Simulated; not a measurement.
## ScS (Fm-3m): heat capacity C_V against temperature, fitted and tested on a withheld row

The database entry behind the starting cell differs from later determinations by our own check (about 0.5 % short, Sc-poor sample), so it need not match the best structure at ambient conditions.

System: ScS (Fm-3m), 1 Sc and 1 S in the cell. Cell as run: a = 3.639, b = 3.639, c = 3.639 Å, angles 60.0, 60.0, 60.0°, 2 atoms. From the study “ScS (Fm-3m): from the cell to its phonons”.

Method: DFT PBEsol, scalar-relativistic, plane waves, PAW; PAW set soft_1. Settings shared by all rows: cutoff 420 eV, 16×16×16 k-mesh, 4×4×4 q-mesh, Methfessel-Paxton occupations, smearing width 0.2 eV, PAW set soft 1. The phonon runs are without spin polarisation, although the cell has an odd electron count. These are harmonic frequencies at zero temperature: anharmonic shifts, linewidths and thermal expansion are left out.

Harmonic thermodynamic functions per atom, from the density of states. Interpolated from a 4×4×4 q mesh.

Computed values, one withheld:

| temperature (K) | heat capacity C_V (J/mol-atom/K) |
| --- | --- |
| 0 | 0.00 |
| 50 | 4.08 |
| 100 | 11.79 |
| 200 | 19.71 |
| 300 | 22.34 |
| 400 | 23.42 |
| 500 | ? |
| 600 | 24.24 |
| 700 | 24.43 |
| 800 | 24.54 |
| 900 | 24.63 |
| 1000 | 24.69 |

Q: Fit the rows given and predict the heat capacity C_V at temperature = 500 K.

**Law.** At high temperature the harmonic heat capacity approaches 3R as C_V = 3R (1 − Θ²/20T² + b/T⁴), a parabola in 1/T², with Θ the second-moment Debye temperature. Only rows above 0.85 × 3R are used. In symbols, C_V = c0 + c1 w + c2 w², w = 10⁴/T², with heat capacity C_V in J/mol-atom/K.

**Fit.** Least squares on 7 rows gives c0 = 24.9413, c1 = -25.6341 and c2 = 20.0422.

| temperature (K) | w | computed | fit | computed − fit |
| --- | --- | --- | --- | --- |
| 300 | 0.11111 | 22.34 | 22.341 | -0.001 |
| 400 | 0.0625 | 23.42 | 23.417 | 0.003 |
| 600 | 0.027778 | 24.24 | 24.245 | -0.005 |
| 700 | 0.020408 | 24.43 | 24.427 | 0.003 |
| 800 | 0.015625 | 24.54 | 24.546 | -0.006 |
| 900 | 0.012346 | 24.63 | 24.628 | 0.002 |
| 1000 | 0.01 | 24.69 | 24.687 | 0.003 |

The intercept, 24.94, stands against 3R = 24.94 J/(mol K). From the linear term, Θ = √(−20 × 10⁴ c1 / c0) = 453 K.

**Prediction.** At temperature = 500 K, w = 0.04, so the law predicts 23.948 J/mol-atom/K. The computed value is 23.95 J/mol-atom/K, within one unit of its last digit of the prediction. The row lies between fitted rows, so this is an interpolation. The miss is of the size of the rounding of the printed values.

Cost of the run (DFPT phonons, PBEsol, ScS, 2 atoms, k-mesh 16×16×16, cutoff 420 eV, q-mesh 4×4×4): 6.4 min of wall time on 4 threads of Intel Xeon Platinum 8259CL at 2.50GHz (Skylake/Cascade Lake), shared host.

[Hosts, paths, dates, database ids (printed as entryN), source tags and the programs' standing remarks are cut or masked in the printed files.]
